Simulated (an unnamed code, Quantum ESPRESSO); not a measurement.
**PtS2 (P-3m1): zone-centre phonons**

Which modes does PtS2 (P-3m1) have at the zone centre?

Calculated with Quantum ESPRESSO 8.0 development, patched; DFT LDA, scalar-relativistic, plane waves, PseudoDojo norm-conserving pseudopotentials.

### 1. Starting point

It takes space group P-3m1 (No. 164, trigonal). Conventional cell: a = 3.543 Å, b = 3.543 Å, c = 5.039 Å, α = 90.00°, β = 90.00°, γ = 120.00°. Nearest to Pt lie 6 S at 2.34 Å. Nearest to S lie 3 Pt at 2.34 Å. Farther neighbours and most contacts between anions are not listed.

### 2. A first look

A cheap run with smearing and empty bands tells whether the crystal has a gap, which decides between fixed occupations and smearing later on.

File probe.in:

```
&control
   calculation = 'scf'
   prefix = 'x'
   outdir = './tmp'
   pseudo_dir = './pseudo'
   tprnfor = .true.
   tstress = .true.
   verbosity = 'high'
/
&system
   ibrav = 4
   celldm(1) = 6.6956776
   celldm(3) = 1.42210431
   nat = 3
   ntyp = 2
   ecutwfc = 84.0
   occupations = 'smearing'
   smearing = 'gaussian'
   degauss = 0.01
/
&electrons
   conv_thr = 1.0d-07
   mixing_beta = 0.7
   electron_maxstep = 100
/
ATOMIC_SPECIES
 Pt    195.0840  Pt.upf
 S      32.0600  S.upf
ATOMIC_POSITIONS crystal
 Pt     0.000000000   0.000000000   0.000000000
 S      0.333333330   0.666666670   0.227000000
 S      0.666666670   0.333333330   0.773000000
K_POINTS automatic
 6 6 4 0 0 0
```

Launch:

```console
$ OMP_NUM_THREADS=1 mpirun -n 16 pw.x -nk 16 -in probe.in > probe.out
```

What it wrote:

```text
[banners, grids, parts of the stress and lines that vanish by symmetry left out]
Program PWSCF v.8.0dev
     bravais-lattice index     =            4
     lattice parameter (alat)  =       6.6957  a.u.
[...]
kinetic-energy cutoff     =      84.0000  Ry
     charge density cutoff     =     336.0000  Ry
     scf convergence threshold =      1.0E-07
[...]
Exchange-correlation= SLA-PW-NOGX-NOGC
                           (   1   4   0   0   0   0   0)
[...]
12 Sym. Ops., with inversion, found
[...]
(     0          1          0      )
                  (     0          0          1      )
[...]
(  0.0000000  1.0000000  0.0000000 )
                  (  0.0000000  0.0000000  1.0000000 )
[...]
(    -1         -1          0      )
                  (     0          0         -1      )
[...]
(    -1          0          0      )
                  (     0          0          1      )
[...]
( -0.8660254 -0.5000000  0.0000000 )
                  (  0.0000000  0.0000000  1.0000000 )
[...]
number of k points=    24  Gaussian smearing, width (Ry)=  0.0100
[...]
End of self-consistent calculation
[...]
the Fermi energy is    11.2090 ev
!    total energy              =    -305.69993197 Ry
[...]
convergence has been achieved in   9 iterations
[...]
atom    1 type  1   force =    -0.00000000   -0.00000000    0.00000000
     atom    2 type  2   force =     0.00000000   -0.00000000    0.03075904
     atom    3 type  2   force =    -0.00000000    0.00000000   -0.03075904
[...]
Total force =     0.043500     Total SCF correction =     0.000297
[...]
total   stress  (Ry/bohr**3)                   (kbar)     P=       33.72
[...]
XML data file, charge density, pseudopotentials, collected wavefunctions

   JOB DONE.
```

Run time: 4 s. Hardware: 16 MPI ranks of Arm Neoverse V2, shared host; 62 s of CPU time.

Read from the output:

```
volume per atom   : 18.26 Å³
pressure          : 3.372 GPa
gap on the k-mesh : 0.8537 eV
```

A gap of 0.85 eV opens on this mesh, so the crystal is taken as an insulator; the start stands at 3.4 GPa.

### 3. Relaxation

The harmonic expansion starts where the forces on the atoms vanish, and stress shifts the frequencies, so cell and atoms are relaxed with tight thresholds.

File relax.in:

```
&control
   calculation = 'vc-relax'
   prefix = 'x'
   outdir = './tmp'
   pseudo_dir = './pseudo'
   tprnfor = .true.
   tstress = .true.
   forc_conv_thr = 2.0d-05
   etot_conv_thr = 1.0d-07
   nstep = 40
/
&system
   ibrav = 4
   celldm(1) = 6.6956776
   celldm(3) = 1.42210431
   nat = 3
   ntyp = 2
   ecutwfc = 84.0
   occupations = 'fixed'
   nbnd = 17
/
&electrons
   conv_thr = 1.0d-11
   mixing_beta = 0.7
   electron_maxstep = 100
/
&ions
/
&cell
   press_conv_thr = 0.2
/
ATOMIC_SPECIES
 Pt    195.0840  Pt.upf
 S      32.0600  S.upf
ATOMIC_POSITIONS crystal
 Pt     0.000000000   0.000000000   0.000000000
 S      0.333333330   0.666666670   0.227000000
 S      0.666666670   0.333333330   0.773000000
K_POINTS automatic
 12 12 6 0 0 0
```

Launch:

```console
$ OMP_NUM_THREADS=1 mpirun -n 16 pw.x -nk 16 -in relax.in > relax.out
```

What it wrote:

```text
[banners, grids, parts of the stress and lines that vanish by symmetry left out]
[banner, memory and clock lines left out]
Program PWSCF v.8.0dev

[...]
kinetic-energy cutoff     =      84.0000  Ry
     charge density cutoff     =     336.0000  Ry
     scf convergence threshold =      1.0E-11
[...]
energy convergence thresh.=      1.0E-07
     force convergence thresh. =      2.0E-05
     press convergence thresh. =      2.0E-01
     Exchange-correlation= SLA-PW-NOGX-NOGC
                           (   1   4   0   0   0   0   0)
[...]
12 Sym. Ops., with inversion, found
[...]
number of k points=   100
[...]
End of self-consistent calculation
[...]
highest occupied, lowest unoccupied level (ev):    10.8543   11.5959
!    total energy              =    -305.70016529 Ry
[...]
convergence has been achieved in  12 iterations
[...]
atom    1 type  1   force =     0.00000000    0.00000000    0.00000000
     atom    2 type  2   force =     0.00000000   -0.00000000    0.03066258
     atom    3 type  2   force =    -0.00000000    0.00000000   -0.03066258
     Total force =     0.043363     Total SCF correction =     0.000008
[...]
total   stress  (Ry/bohr**3)                   (kbar)     P=       33.61
[...]
number of bfgs steps    =   0
[...]
CELL_PARAMETERS (alat=  6.69567760)
[...]
ATOMIC_POSITIONS (crystal)
Pt               0.0000000000        0.0000000000        0.0000000000
S                0.3333333300        0.6666666700        0.2302201991
S                0.6666666700        0.3333333300        0.7697798009
[...]
New effective cutoffs (rho, wfc):  332.12   83.09
[...]
End of self-consistent calculation
[...]
highest occupied, lowest unoccupied level (ev):    10.5447   11.2250
!    total energy              =    -305.70204611 Ry
[...]
convergence has been achieved in   8 iterations
[...]
atom    1 type  1   force =     0.00000000    0.00000000    0.00000000
     atom    2 type  2   force =    -0.00000000   -0.00000000    0.01241492
     atom    3 type  2   force =     0.00000000    0.00000000   -0.01241492
     Total force =     0.017557     Total SCF correction =     0.000000
[...]
total   stress  (Ry/bohr**3)                   (kbar)     P=       -6.63
[...]
number of bfgs steps    =   1
[...]
CELL_PARAMETERS (alat=  6.69567760)
[...]
ATOMIC_POSITIONS (crystal)
Pt               0.0000000000        0.0000000000        0.0000000000
[...]
New effective cutoffs (rho, wfc):  332.80   83.21
[...]
End of self-consistent calculation
[...]
highest occupied, lowest unoccupied level (ev):    10.5759   11.2376
!    total energy              =    -305.70249169 Ry
[...]
convergence has been achieved in   8 iterations
[...]
atom    1 type  1   force =     0.00000000   -0.00000000    0.00000000
     atom    2 type  2   force =     0.00000000   -0.00000000    0.00818501
     atom    3 type  2   force =    -0.00000000    0.00000000   -0.00818501
     Total force =     0.011575     Total SCF correction =     0.000007
[...]
total   stress  (Ry/bohr**3)                   (kbar)     P=      -11.22
[...]
number of bfgs steps    =   2
[...]
CELL_PARAMETERS (alat=  6.69567760)
[...]
ATOMIC_POSITIONS (crystal)
[...]
number of bfgs steps    =  11
[...]
highest occupied, lowest unoccupied level (ev):    13.3542   13.2134
[...]
!    total energy              =    -305.70676487 Ry
[...]
convergence has been achieved in   9 iterations
[...]
Total force =     0.000546     Total SCF correction =     0.000000
[...]
total   stress  (Ry/bohr**3)                   (kbar)     P=        9.57
[...]
number of bfgs steps    =  12
[...]
highest occupied, lowest unoccupied level (ev):    13.2117   13.0668
[...]
!    total energy              =    -305.70690452 Ry
[...]
convergence has been achieved in   8 iterations
[...]
Total force =     0.000091     Total SCF correction =     0.000001
[...]
total   stress  (Ry/bohr**3)                   (kbar)     P=        0.79
[...]
number of bfgs steps    =  13
[...]
New effective cutoffs (rho, wfc):  406.20  103.31
[...]
highest occupied, lowest unoccupied level (ev):    13.2156   13.0615
[...]
!    total energy              =    -305.70690696 Ry
[...]
convergence has been achieved in   7 iterations
[...]
atom    2 type  2   force =    -0.00000000   -0.00000000   -0.00001093
     atom    3 type  2   force =    -0.00000000   -0.00000000    0.00001093
     Total force =     0.000015     Total SCF correction =     0.000000
[...]
total   stress  (Ry/bohr**3)                   (kbar)     P=       -0.05
[...]
number of bfgs steps    =  14
[...]
CELL_PARAMETERS (alat=  6.69567760)
[...]
ATOMIC_POSITIONS (crystal)
[...]
New effective cutoffs (rho, wfc):  406.34  103.35
[...]
End of self-consistent calculation
[...]
highest occupied, lowest unoccupied level (ev):    13.2192   13.0636
[...]
!    total energy              =    -305.70690698 Ry
[...]
convergence has been achieved in   6 iterations
[...]
atom    1 type  1   force =     0.00000000    0.00000000    0.00000000
     atom    2 type  2   force =    -0.00000000   -0.00000000   -0.00000431
     atom    3 type  2   force =     0.00000000   -0.00000000    0.00000431
     Total force =     0.000006     Total SCF correction =     0.000000
[...]
total   stress  (Ry/bohr**3)                   (kbar)     P=       -0.02
[...]
bfgs converged in  16 scf cycles and  15 bfgs steps
[...]
End of BFGS Geometry Optimization
     Final enthalpy           =    -305.7069069799 Ry
     File ./tmp/x.bfgs deleted, as requested
[...]
CELL_PARAMETERS (alat=  6.69567760)
[...]
ATOMIC_POSITIONS (crystal)
[...]
S                0.3333333300        0.6666666700        0.2616181361
S                0.6666666700        0.3333333300        0.7383818639
[...]
Final scf calculation at the relaxed structure.
[...]
kinetic-energy cutoff     =      84.0000  Ry
     charge density cutoff     =     336.0000  Ry
     scf convergence threshold =      1.0E-13
[...]
press convergence thresh. =      2.0E-01
     Exchange-correlation= SLA-PW-NOGX-NOGC
                           (   1   4   0   0   0   0   0)
[...]
12 Sym. Ops., with inversion, found
[...]
number of k points=   100
[...]
End of self-consistent calculation
[...]
highest occupied, lowest unoccupied level (ev):    13.2192   13.0636
[...]
!    total energy              =    -305.70689391 Ry
[...]
convergence has been achieved in  15 iterations
[...]
atom    1 type  1   force =     0.00000000    0.00000000    0.00000000
     atom    2 type  2   force =    -0.00000000   -0.00000000   -0.00000324
     atom    3 type  2   force =     0.00000000    0.00000000    0.00000324
     Total force =     0.000005     Total SCF correction =     0.000001
[...]
total   stress  (Ry/bohr**3)                   (kbar)     P=       -0.05
[...]
XML data file, charge density, pseudopotentials, collected wavefunctions
```

Wall time 2.7 min (16 MPI ranks).

Relaxation path:

```csv
step,energy less that of the first step (eV),largest force (eV/Å),pressure (GPa),volume (Å³)
1,0.0000,0.7884,3.36,54.78
2,-0.0256,0.3192,-0.66,55.73
3,-0.0317,0.2104,-1.12,55.63
4,-0.0376,0.1360,-1.16,55.35
5,-0.0442,0.0587,-0.90,54.79
6,-0.0494,0.0161,-0.30,53.87
7,-0.0525,0.0285,-0.01,53.38
8,-0.0560,0.0322,0.21,52.94
9,-0.0616,0.0328,0.45,52.35
10,-0.0696,0.0294,0.77,51.52
11,-0.0798,0.0213,1.22,50.38
12,-0.0863,0.0187,1.78,48.85
13,-0.0898,0.0099,0.96,49.47
14,-0.0917,0.0016,0.08,49.80
15,-0.0917,0.0003,-0.01,49.80
16,-0.0917,0.0001,0.00,49.80
17,-0.0915,0.0001,-0.01,49.80
```

| conventional cell, symmetrised | before | after | change |
| --- | --- | --- | --- |
| a (Å) | 3.543 | 3.559 | +0.5 % |
| b (Å) | 3.543 | 3.559 | +0.5 % |
| c (Å) | 5.039 | 4.539 | -9.9 % |
| volume (Å³/atom) | 18.26 | 16.60 | -9.1 % |

The atoms that moved most (Å, as changes of fractional coordinates times the final cell):

```csv
atom,dx,dy,dz,length
S2,0.000,0.000,0.157,0.157
S3,0.000,0.000,-0.157,0.157
```

Final coordinates:

```
Pt S
1.0
     3.55929    0.00000    0.00000
    -1.77965    3.08244    0.00000
     0.00000    0.00000    4.53874
Pt S
1 2
Direct
  0.00000 0.00000 0.00000
  0.33333 0.66667 0.26162
  0.66667 0.33333 0.73838
```

The last row of the table of steps is pw.x's closing run on a basis chosen anew for the final cell, so its energy can jump.

Read from the output:

```
volume per atom   : 16.60 Å³
pressure          : -0.005 GPa
gap on the k-mesh : 0 eV
```

The volume changes by -9.1 % from the cell with which this run began.

### 4. Ground state

Perturbation theory inherits every error of the wavefunctions, so the threshold is set near the limit of the arithmetic. Occupations are smeared.

File scf.in:

```
&control
   calculation = 'scf'
   prefix = 'x'
   outdir = './tmp'
   pseudo_dir = './pseudo'
   tprnfor = .true.
   tstress = .true.
/
&system
   ibrav = 4
   celldm(1) = 6.72608834
   celldm(3) = 1.27517894
   nat = 3
   ntyp = 2
   ecutwfc = 84.0
   occupations = 'smearing'
   smearing = 'gaussian'
   degauss = 0.003
/
&electrons
   conv_thr = 1.0d-12
   mixing_beta = 0.7
   electron_maxstep = 100
/
ATOMIC_SPECIES
 Pt    195.0840  Pt.upf
 S      32.0600  S.upf
ATOMIC_POSITIONS crystal
 Pt     0.000000000   0.000000000   0.000000000
 S      0.333333333   0.666666667   0.261618136
 S      0.666666667   0.333333333   0.738381864
K_POINTS automatic
 15 15 10 0 0 0
```

Launch:

```console
$ OMP_NUM_THREADS=1 mpirun -n 16 pw.x -nk 16 -in scf.in > scf.out
```

What it wrote:

```text
[banners, grids, parts of the stress and lines that vanish by symmetry left out]
[banner, memory and clock lines left out]
Program PWSCF v.8.0dev

[...]
kinetic-energy cutoff     =      84.0000  Ry
     charge density cutoff     =     336.0000  Ry
     scf convergence threshold =      1.0E-12
[...]
Exchange-correlation= SLA-PW-NOGX-NOGC
                           (   1   4   0   0   0   0   0)
[...]
12 Sym. Ops., with inversion, found
[...]
number of k points=   238  Gaussian smearing, width (Ry)=  0.0030
[...]
c_bands: 1 eigenvalues not converged on the other pools
[...]
End of self-consistent calculation
[...]
the Fermi energy is    13.0204 ev
!    total energy              =    -305.70689949 Ry
[...]
convergence has been achieved in  13 iterations
[...]
atom    1 type  1   force =     0.00000000    0.00000000    0.00000000
     atom    2 type  2   force =    -0.00000000   -0.00000000    0.00013585
     atom    3 type  2   force =     0.00000000   -0.00000000   -0.00013585
     Total force =     0.000192     Total SCF correction =     0.000000
[...]
total   stress  (Ry/bohr**3)                   (kbar)     P=       -0.08
[...]
XML data file, charge density, pseudopotentials, collected wavefunctions
```

Elapsed: 30 s, on 16 MPI ranks.

Read from the output:

* pressure: -0.008 GPa

The cell stands at -0.008 GPa, close enough for phonons.

[end of part 1 of 3]

[Host names and launcher messages were left out of these logs when they were recorded.]

[Logs are printed without paths, hosts, clocks, repeated set-up lines and the standing remarks that a program may print on its own settings, such as how far it seeks lower states.]

[Hosts, paths, dates, database ids (printed as entryN), source tags and the programs' standing remarks are cut or masked in the printed files.]
